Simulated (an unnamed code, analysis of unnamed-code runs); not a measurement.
# Calculated records

**Migration in Na2CdCl4 (Pbam): V_Na hop (3.9 Å), charge −1**

The cell holds 27 atoms: 7 Na, 4 Cd and 16 Cl. Its edges and angles: a = 6.983 Å, b = 11.869 Å, c = 7.833 Å, α = 90.0°, β = 90.0°, γ = 90.0°. It derives from Na2CdCl4 (space group Pbam). Nearest the centre at fractional (0.912, 0.317, 0.500): Na15 at 1.96 Å, Cl24 at 2.04 Å, Cl22 at 2.04 Å, Cl7 at 3.53 Å, Cl21 at 3.54 Å, Cd18 at 3.56 Å, Cl6 at 3.58 Å, Cl20 at 3.67 Å. The cell carries charge −1.

```yaml
method: plane-wave PAW DFT, PBEsol; relaxation of all atoms of a defect supercell at fixed charge in a uniform background (and 1 further level or step)
program: unnamed code
settings_of_one_run: cutoff 420 eV, 1×1×1 k-mesh, hop length ideal 3.9165 Å
cost: 3 runs, 20 min in all on 4 threads of Arm Neoverse N1, shared host (the runs of this entry)
notes: The cell carries charge −1 in a uniform background. One k-point samples the zone, so gaps and level spacings can miss the band edges. With an assumed prefactor of 1e13 per second it gives one hop a second along this one path at about 120 K; whether such hops link up through the crystal wasn’t checked. Keep in mind: one k-point off the zone centre stands for the whole zone; periodic copies of the defect are only 7.0 Å apart; spin–orbit coupling, which can matter with heavy atoms, is left out.
barrier_forward: 0.32 eV (in doubt, see below)
barrier_backward: 0.32 eV
end_less_start: 0.00 eV
hop_length: 3.91 Å
band_iterations_as_the_log_counts_them: 26
```

The top of the band lies 0.32 eV above the start and 0.32 eV above the end, which are alike in energy and neighbours. The path has 2 maxima, and only the highest was climbed.

[Logs are printed without paths, hosts, clocks, repeated set-up lines and the standing remarks that a program may print on its own settings, such as how far it seeks lower states.]

[Hosts, paths, dates, database ids (printed as entryN), source tags and the programs' standing remarks are cut or masked in the printed files.]
